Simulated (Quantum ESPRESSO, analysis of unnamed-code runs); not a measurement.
## AlP (F-43m):H_i (+1), modes by finite differences (Quantum ESPRESSO)

Aim: the highest vibrational modes at H_i in AlP (F-43m), charge +1, from forces under small displacements. Model: a cell of 54 host atoms with 1 H put in.

Calculated with Quantum ESPRESSO 7.5; Quantum ESPRESSO plane-wave DFT, PBE, GBRV 1.5 PBE potentials; relaxation and finite-displacement force constants of a defect supercell.

**1. Set-up**

The cell holds 55 atoms: 27 Al, 27 P and 1 H. Its edges and angles: a = 11.679 Å, b = 11.679 Å, c = 11.679 Å, α = 60.0°, β = 60.0°, γ = 60.0°. It derives from AlP. Nearest the centre at fractional (0.467, 0.467, 0.266): H55 at 0.03 Å, P28 at 1.44 Å, Al33 at 2.31 Å, Al45 at 2.32 Å, Al27 at 2.34 Å, P44 at 2.84 Å, P26 at 2.84 Å, P32 at 2.85 Å. The cell carries charge +1.

The host's cell was relaxed beforehand at this level; the supercell's shortest repeat is 11.7 Å, and it is sampled at the zone centre.

**2. Relaxation**

Harmonic modes want a structure without forces; the start is slightly displaced and has no symmetry.

Contents of pw.in:

```
&CONTROL
  calculation = 'relax'
  prefix = 'pwscf'
  outdir = './tmp'
  pseudo_dir = './pseudo'
  tprnfor = .true.
  disk_io = 'low'
  nstep = 90
  forc_conv_thr = 0.00047
  etot_conv_thr = 0.0001
/
&SYSTEM
  ibrav = 0
  A = 11.67945543
  nat = 55
  ntyp = 3
  ecutwfc = 45
  ecutrho = 360
  nbnd = 116
  occupations = 'smearing'
  smearing = 'fd'
  degauss = 0.00073499
  tot_charge = 1
  nosym = .true.
/
&ELECTRONS
  conv_thr = 6d-08
  electron_maxstep = 100
  mixing_beta = 0.5
/
&IONS
  ion_dynamics = 'bfgs'
/
ATOMIC_SPECIES
Al    26.9815 al_pbe_v1.uspp.F.UPF
P     30.9738 p_pbe_v1.5.uspp.F.UPF
H      1.0080 h_pbe_v1.4.uspp.F.UPF
CELL_PARAMETERS alat
   0.0000000000    0.7071067810    0.7071067810
   0.7071067810    0.0000000000    0.7071067810
   0.7071067810    0.7071067810    0.0000000000
ATOMIC_POSITIONS alat
Al     0.0000015799    0.0003836808   -0.0003520770
P      0.1167073373    0.1172671935    0.1165775521
Al     0.2357795031    0.2374235074   -0.0006321440
P      0.3527565106    0.3541824978    0.1183094825
Al     0.4715399048    0.4702095145   -0.0000375683
P      0.5901486332    0.5875292674    0.1172634113
Al     0.2332605077   -0.0016561616    0.2333369081
P      0.3532514614    0.1162233405    0.3539017771
Al     0.4716058371    0.2354621837    0.2324699696
P      0.5885638040    0.3534911004    0.3536989139
Al     0.7051416177    0.4707909390    0.2344455420
P      0.8239191162    0.5906181698    0.3525162685
Al     0.4713627528    0.0011358276    0.4706549988
P      0.5891121913    0.1179930000    0.5893375662
Al     0.7055334339    0.2358000477    0.4731496663
P      0.8229709032    0.3546571012    0.5894089380
Al     0.9419851967    0.4739736685    0.4723834957
P      1.0591199170    0.5893513525    0.5899962970
Al    -0.0002424541    0.2365793264    0.2356168317
P      0.1187080805    0.3554008943    0.3526856331
Al     0.2359631526    0.4708094917    0.2358657120
P      0.3520286689    0.5885116500    0.3533014147
Al     0.4725588089    0.7085775970    0.2340024450
P      0.5882350865    0.8257887334    0.3509945129
Al     0.2351074083    0.2355773141    0.4730189131
P      0.3544387964    0.3531331482    0.5887822864
Al     0.4710831931    0.4733611993    0.4708548055
P      0.5888656321    0.5897084832    0.5891005445
Al     0.7068534076    0.7056759773    0.4713897236
P      0.8243882169    0.8264555766    0.5900944166
Al     0.4713735129    0.2365606664    0.7066702843
P      0.5906069035    0.3535464558    0.8257071529
Al     0.7054488784    0.4718497641    0.7049386095
P      0.8223439250    0.5888646092    0.8238021283
Al     0.9430197354    0.7099897364    0.7060385935
P      1.0598588367    0.8252217127    0.8255910913
Al    -0.0002265594    0.4711400430    0.4723066984
P      0.1185188509    0.5879280943    0.5891539577
Al     0.2357475795    0.7057524996    0.4717382337
P      0.3524515114    0.8262063427    0.5895031956
Al     0.4715192175    0.9420499798    0.4712521893
P      0.5866899324    1.0592070975    0.5897216483
Al     0.2329685279    0.4724918254    0.7048642580
P      0.3545252746    0.5881697735    0.8259583744
Al     0.4715727021    0.7051330139    0.7087110708
P      0.5911072446    0.8248733975    0.8246061187
Al     0.7069014628    0.9415566469    0.7085177030
P      0.8242606715    1.0605944273    0.8239390754
Al     0.4706004509    0.4697635300    0.9444235035
P      0.5890577551    0.5904961902    1.0606772843
Al     0.7062149540    0.7066872170    0.9420895329
P      0.8249681331    0.8244759535    1.0602749801
Al     0.9410385289    0.9417728039    0.9449333581
P      1.0597981023    1.0593063920    1.0610934018
H      0.5199504691    0.5162756876    0.6601006310
K_POINTS gamma
```

The run is started by

```bash
OMP_NUM_THREADS=1 mpirun -n 4 pw.x -in pw.in > pw.out
```

The program printed:

```text
[shortened: banners, details of potentials and solvers, and blank lines are left out]
     gamma-point specific algorithms are used
     bravais-lattice index     =            0
     lattice parameter (alat)  =      22.0710  a.u.
     unit-cell volume          =    7602.3767 (a.u.)^3
     number of atoms/cell      =           55
     number of atomic types    =            3
     number of electrons       =       216.00
     number of Kohn-Sham states=          116
     kinetic-energy cutoff     =      45.0000  Ry
     charge density cutoff     =     360.0000  Ry
     scf convergence threshold =      6.0E-08
     mixing beta               =       0.5000
     number of iterations used =            8  plain     mixing
     energy convergence thresh.=      1.0E-04
     force convergence thresh. =      4.7E-04
     Exchange-correlation=  SLA  PW   PBX  PBC
                           (   1   4   3   4   0   0   0)
     nstep                     =           90
     crystal axes: (cart. coord. in units of alat)
               a(1) = (   0.000000   0.707107   0.707107 )
               a(2) = (   0.707107   0.000000   0.707107 )
               a(3) = (   0.707107   0.707107   0.000000 )
     PseudoPot. # 1 for Al read from file:
     al_pbe_v1.uspp.F.UPF
     Pseudo is Ultrasoft + core correction, Zval =  3.0
[...]
PseudoPot. # 2 for P  read from file:
     p_pbe_v1.5.uspp.F.UPF
     Pseudo is Ultrasoft + core correction, Zval =  5.0
[...]
PseudoPot. # 3 for H  read from file:
     h_pbe_v1.4.uspp.F.UPF
     Pseudo is Ultrasoft, Zval =  1.0
     atomic species   valence    mass     pseudopotential
     Al                3.00    26.98150     Al( 1.00)
     P                 5.00    30.97380     P ( 1.00)
     H                 1.00     1.00800     H ( 1.00)
     No symmetry found
     site n.     atom                  positions (alat units)
         1        Al     tau(   1) = (   0.0000016   0.0003837  -0.0003521  )
         2        P      tau(   2) = (   0.1167073   0.1172672   0.1165776  )
         3        Al     tau(   3) = (   0.2357795   0.2374235  -0.0006321  )
         4        P      tau(   4) = (   0.3527565   0.3541825   0.1183095  )
[...]
number of k points=     1  Fermi-Dirac smearing, width (Ry)=  0.0007
                       cart. coord. in units 2pi/alat
        k(    1) = (   0.0000000   0.0000000   0.0000000), wk =   2.0000000
     Dense  grid:   438688 G-vectors     FFT dimensions: ( 135, 135, 135)
     Smooth grid:   155022 G-vectors     FFT dimensions: (  96,  96,  96)
     starting charge     216.9291, renormalised to     216.0000
     Self-consistent Calculation
     iteration #  1     ecut=    45.00 Ry     beta= 0.50
     total energy              =    -602.71508452 Ry
     estimated scf accuracy    <       3.21047758 Ry
     iteration #  2     ecut=    45.00 Ry     beta= 0.50
     total energy              =    -603.16603614 Ry
     estimated scf accuracy    <       0.43519621 Ry
     iteration #  3     ecut=    45.00 Ry     beta= 0.50
     total energy              =    -603.22648561 Ry
     estimated scf accuracy    <       0.28494717 Ry
[...]
estimated scf accuracy    <       0.00000281 Ry
[... 224 further cycles ...]
     iteration #  5     ecut=    45.00 Ry     beta= 0.50
     total energy              =    -603.33974479 Ry
     estimated scf accuracy    <          8.5E-09 Ry
     iteration #  6     ecut=    45.00 Ry     beta= 0.50
     total energy              =    -603.33974479 Ry
     estimated scf accuracy    <          2.3E-09 Ry
     iteration #  7     ecut=    45.00 Ry     beta= 0.50
     End of self-consistent calculation
          k = 0.0000 0.0000 0.0000 ( 19391 PWs)   bands (ev):
    -6.6416  -6.0847  -5.5512  -5.4916  -5.4915  -5.4241  -5.4239  -5.4017
    -5.3750  -5.2012  -5.0863  -5.0860  -5.0455  -5.0452  -5.0053  -4.5482
    -4.4897  -4.4895  -4.3802  -4.3725  -4.3721  -4.3718  -4.3558  -4.3549
    -4.3299  -4.3295  -4.3007  -0.2990  -0.1247  -0.1235  -0.0777  -0.0271
[...]
the Fermi energy is     5.8327 ev
!    total energy              =    -603.33974479 Ry
     estimated scf accuracy    <          1.2E-10 Ry
     smearing contrib. (-TS)   =       0.00000000 Ry
     internal energy E=F+TS    =    -603.33974479 Ry
     The total energy is F=E-TS. E is the sum of the following terms:
     one-electron contribution =      86.12810224 Ry
     hartree contribution      =      53.98772127 Ry
     xc contribution           =    -276.76679817 Ry
     ewald contribution        =    -466.68877012 Ry
     convergence has been achieved in   7 iterations
     Forces acting on atoms (cartesian axes, Ry/au):
     atom    1 type  1   force =     0.00007416   -0.00004271   -0.00010933
     atom    2 type  2   force =     0.00006802    0.00026908    0.00055043
     atom    3 type  1   force =    -0.00026318   -0.00010342    0.00043332
     atom    4 type  2   force =     0.00017111    0.00021275   -0.00025347
[...]
Total force =     0.002507     Total SCF correction =     0.000017
     Energy error            =      1.4E-05 Ry
     Gradient error          =      5.5E-04 Ry/Bohr
     number of scf cycles    =  29
     number of bfgs steps    =  28
     energy             old  =    -603.3397308848 Ry
     energy             new  =    -603.3397447904 Ry
     CASE: energy            _new < energy            _old
     new trust radius        =       0.0035570204 bohr
     new conv_thr            =       0.0000000006 Ry
ATOMIC_POSITIONS (alat)
Al               0.0006157052        0.0012742745       -0.0020623692
P                0.1177921818        0.1181184585        0.1172653513
Al               0.2361639599        0.2364634083       -0.0003518548
P                0.3535772910        0.3541863331        0.1171556928
[...]
Self-consistent Calculation
     iteration #  1     ecut=    45.00 Ry     beta= 0.50
     total energy              =    -603.33975406 Ry
     estimated scf accuracy    <       0.00000440 Ry
     iteration #  2     ecut=    45.00 Ry     beta= 0.50
     total energy              =    -603.33975469 Ry
     estimated scf accuracy    <       0.00000125 Ry
     iteration #  3     ecut=    45.00 Ry     beta= 0.50
     total energy              =    -603.33975497 Ry
     estimated scf accuracy    <       0.00000028 Ry
[...]
estimated scf accuracy    <       0.00000003 Ry
     iteration #  5     ecut=    45.00 Ry     beta= 0.50
     total energy              =    -603.33975507 Ry
     estimated scf accuracy    <          5.9E-09 Ry
     iteration #  6     ecut=    45.00 Ry     beta= 0.50
     total energy              =    -603.33975507 Ry
     estimated scf accuracy    <          9.8E-10 Ry
     iteration #  7     ecut=    45.00 Ry     beta= 0.50
     End of self-consistent calculation
          k = 0.0000 0.0000 0.0000 ( 19391 PWs)   bands (ev):
    -6.6411  -6.0839  -5.5512  -5.4916  -5.4913  -5.4243  -5.4241  -5.4018
    -5.3752  -5.2010  -5.0862  -5.0859  -5.0455  -5.0451  -5.0060  -4.5483
    -4.4897  -4.4895  -4.3799  -4.3727  -4.3723  -4.3719  -4.3553  -4.3547
    -4.3303  -4.3299  -4.3010  -0.2988  -0.1243  -0.1231  -0.0767  -0.0278
[...]
the Fermi energy is     5.8326 ev
!    total energy              =    -603.33975507 Ry
     estimated scf accuracy    <          1.4E-10 Ry
     smearing contrib. (-TS)   =       0.00000000 Ry
     internal energy E=F+TS    =    -603.33975507 Ry
     The total energy is F=E-TS. E is the sum of the following terms:
     one-electron contribution =      86.13547367 Ry
     hartree contribution      =      53.98396683 Ry
     xc contribution           =    -276.76668300 Ry
     ewald contribution        =    -466.69251257 Ry
     convergence has been achieved in   7 iterations
     Forces acting on atoms (cartesian axes, Ry/au):
     atom    1 type  1   force =     0.00009322    0.00008680    0.00006756
     atom    2 type  2   force =    -0.00001998    0.00002595    0.00035881
     atom    3 type  1   force =    -0.00016973   -0.00016255    0.00021644
     atom    4 type  2   force =     0.00018972    0.00019851   -0.00022980
[...]
Total force =     0.002222     Total SCF correction =     0.000022
     Energy error            =      1.0E-05 Ry
     Gradient error          =      4.3E-04 Ry/Bohr
     bfgs converged in  30 scf cycles and  29 bfgs steps
     (criteria: energy <  1.0E-04 Ry, force <  4.7E-04 Ry/Bohr)
     End of BFGS Geometry Optimization
     Final energy             =    -603.3397550707 Ry
Begin final coordinates
ATOMIC_POSITIONS (alat)
Al               0.0006157052        0.0012742745       -0.0020623692
P                0.1177921818        0.1181184585        0.1172653513
Al               0.2361639599        0.2364634083       -0.0003518548
P                0.3535772910        0.3541863331        0.1171556928
[...]
End final coordinates
   JOB DONE.
```

Wall time 20 min (4 MPI ranks of Arm Neoverse V1, shared host); peak memory 2.4 GiB.

Relaxation path (22 of 30):

```csv
step,energy less that of the first step (eV)
0,0.0000
1,-0.3552
3,-0.7297
4,-0.7623
6,-0.8362
7,-0.8557
8,-0.8728
10,-0.9151
11,-0.9335
12,-0.9429
14,-0.9580
15,-0.9635
17,-0.9728
18,-0.9785
19,-0.9820
21,-0.9859
22,-0.9870
23,-0.9878
25,-0.9887
26,-0.9890
28,-0.9895
29,-0.9896
```

The atoms that moved most (Å):

```csv
atom,dx,dy,dz,length
P28,-0.325,-0.333,0.325,0.568
H55,-0.336,-0.295,0.315,0.546
Al29,0.258,0.274,-0.261,0.458
Al33,0.104,-0.081,0.099,0.165
Al27,-0.078,-0.099,-0.082,0.150
Al45,-0.082,0.106,0.055,0.145
P44,-0.053,0.036,0.021,0.067
P26,-0.052,-0.031,-0.022,0.064
```

First to last step the energy falls by 0.990 eV; the largest move, 0.57 Å, is that of P28.

**3. Displaced atoms**

Forces at +u and −u give one row of force constants by a central difference; the threshold is tighter, since small differences of forces are read.

8 atoms, the light atom and those nearest to it (P26, Al27, P28, P32, Al33, P44, Al45 and H55) are moved by ±0.015 Å along x, y and z, one at a time: 48 runs. The first:

Contents of pw.in:

```
&CONTROL
  calculation = 'scf'
  prefix = 'pwscf'
  outdir = './tmp'
  pseudo_dir = './pseudo'
  tprnfor = .true.
  disk_io = 'low'
/
&SYSTEM
  ibrav = 0
  A = 11.67945543
  nat = 55
  ntyp = 3
  ecutwfc = 45
  ecutrho = 360
  nbnd = 116
  occupations = 'smearing'
  smearing = 'fd'
  degauss = 0.00073499
  tot_charge = 1
  nosym = .true.
/
&ELECTRONS
  conv_thr = 1d-09
  electron_maxstep = 100
  mixing_beta = 0.5
  startingpot = 'file'
  startingwfc = 'file'
/
ATOMIC_SPECIES
Al    26.9815 al_pbe_v1.uspp.F.UPF
P     30.9738 p_pbe_v1.5.uspp.F.UPF
H      1.0080 h_pbe_v1.4.uspp.F.UPF
CELL_PARAMETERS alat
   0.0000000000    0.7071067810    0.7071067810
   0.7071067810    0.0000000000    0.7071067810
   0.7071067810    0.7071067810    0.0000000000
ATOMIC_POSITIONS alat
Al     0.0006157052    0.0012742745   -0.0020623692
P      0.1177921818    0.1181184585    0.1172653512
[... 23 atom lines left out ...]
P      0.3512704065    0.3504812222    0.5868992449
Al     0.4643937760    0.4649153998    0.4638445397
P      0.5610760570    0.5611707621    0.6169368448
[... 4 atom lines left out ...]
Al     0.7143518831    0.4649009039    0.7133913094
[... 11 atom lines left out ...]
Al     0.4645409222    0.7142209421    0.7134008659
[... 9 atom lines left out ...]
H      0.4912033954    0.4910291781    0.6870284568
K_POINTS gamma
```

The program printed:

```text
[shortened: banners, details of potentials and solvers, and blank lines are left out]
[banner, memory and clock lines left out]
     gamma-point specific algorithms are used
     bravais-lattice index     =            0
     lattice parameter (alat)  =      22.0710  a.u.
     unit-cell volume          =    7602.3767 (a.u.)^3
     number of atoms/cell      =           55
     number of atomic types    =            3
     number of electrons       =       216.00
     number of Kohn-Sham states=          116
     kinetic-energy cutoff     =      45.0000  Ry
     charge density cutoff     =     360.0000  Ry
     scf convergence threshold =      1.0E-09
     mixing beta               =       0.5000
     number of iterations used =            8  plain     mixing
     Exchange-correlation=  SLA  PW   PBX  PBC
                           (   1   4   3   4   0   0   0)
     crystal axes: (cart. coord. in units of alat)
               a(1) = (   0.000000   0.707107   0.707107 )
[...]
The initial density is read from file :
     ./tmp/pwscf.save/charge-density
     Self-consistent Calculation
     iteration #  1     ecut=    45.00 Ry     beta= 0.50
     total energy              =    -603.33757288 Ry
     estimated scf accuracy    <       0.00649450 Ry
     iteration #  2     ecut=    45.00 Ry     beta= 0.50
[...]
total energy              =    -603.33966025 Ry
     estimated scf accuracy    <          1.2E-09 Ry
     iteration # 10     ecut=    45.00 Ry     beta= 0.50
[...]
k = 0.0000 0.0000 0.0000 ( 19391 PWs)   bands (ev):
    -6.6416  -6.0844  -5.5516  -5.4917  -5.4907  -5.4250  -5.4239  -5.4022
[...]
the Fermi energy is     5.8325 ev
!    total energy              =    -603.33966025 Ry
     estimated scf accuracy    <          2.3E-10 Ry
[...]
convergence has been achieved in  10 iterations
     Forces acting on atoms (cartesian axes, Ry/au):
     atom    1 type  1   force =    -0.00000483    0.00017102    0.00005922
[...]
Total force =     0.008295     Total SCF correction =     0.000026
```

Elapsed: 45 s, on 4 MPI ranks; peak memory 2.1 GiB.

Force on H55 when it is itself moved (eV/Å):

```csv
move,Fx,Fy,Fz
−x,0.1097,0.0912,-0.0901
+x,-0.1157,-0.0957,0.0966
−y,0.0889,0.1126,-0.0904
+y,-0.0980,-0.1141,0.0970
−z,-0.0979,-0.0960,0.1151
+z,0.0889,0.0915,-0.1115
```

The 48 runs took 33 min together.

**4. The modes**

The force constants among the moved atoms are symmetrised, corrected on the diagonal by the sum over all atoms, weighted by the masses and diagonalised.

Frequencies (cm⁻¹): 116, 160, 160, 221, 222, 222, 291, 301, 302, 326, 326, 334, 340, 348, 348, 368, 390, 390, 402, 402, 406, 600, 601, 2360.

The highest, neighbours within 1.3 cm⁻¹ together:

```csv
mode (cm⁻¹),modes,mostly on,share
2360,1,H55,0.97
601,2,H55,0.97
406,1,3 Al atoms,0.58
402,2,3 Al atoms,0.54
390,2,3 Al atoms,0.51
368,1,3 Al atoms,0.60
348,2,3 Al atoms,0.87
340,1,3 P atoms,0.65
```

With one mass changed (modes that lie mostly on that atom and can be followed):

```csv
atom,new mass (u),mode (cm⁻¹),with the new mass (cm⁻¹),old over new
H55,2.014,2360,1695,1.392
H55,2.014,601,442,1.360
H55,2.014,600,442,1.360
```

**5. Summary of results**

| Item | Value |
| --- | --- |
| atoms displaced | 8 |
| highest modes | 2360, 601 (2 modes), 406, 402 (2 modes) cm⁻¹ |
| highest mode lies on | H55, share 0.97 |

**Reading.** The highest mode lies at 2360 cm⁻¹, with a share of 0.97 on H55. In the relaxed cell the nearest neighbours of H55 are P28 at 1.42 Å, P32 at 2.60 Å and P26 at 2.60 Å. A mass of 2.01 u on H55 moves the 2360 cm⁻¹ mode to 1695 cm⁻¹, a ratio of 1.392 against 1.414 for the atom alone on a fixed wall. The host's spectrum isn't part of this session; modes inside it are discrete here only because the other atoms are held. The runs told in this session's steps took 53 min of wall time together, on 4 MPI ranks. Limits: harmonic modes at zero temperature, one cell at the zone centre, and PBE's own bond lengths, which move frequencies by a few per cent; hydrogen in a bridge or a short hydrogen bond is strongly anharmonic, and modes on the outer displaced atoms depend on the cut.

[Logs are printed without paths, hosts, clocks, repeated set-up lines and the standing remarks that a program may print on its own settings, such as how far it seeks lower states.]

[Hosts, paths, dates, database ids (printed as entryN), source tags and the programs' standing remarks are cut or masked in the printed files.]
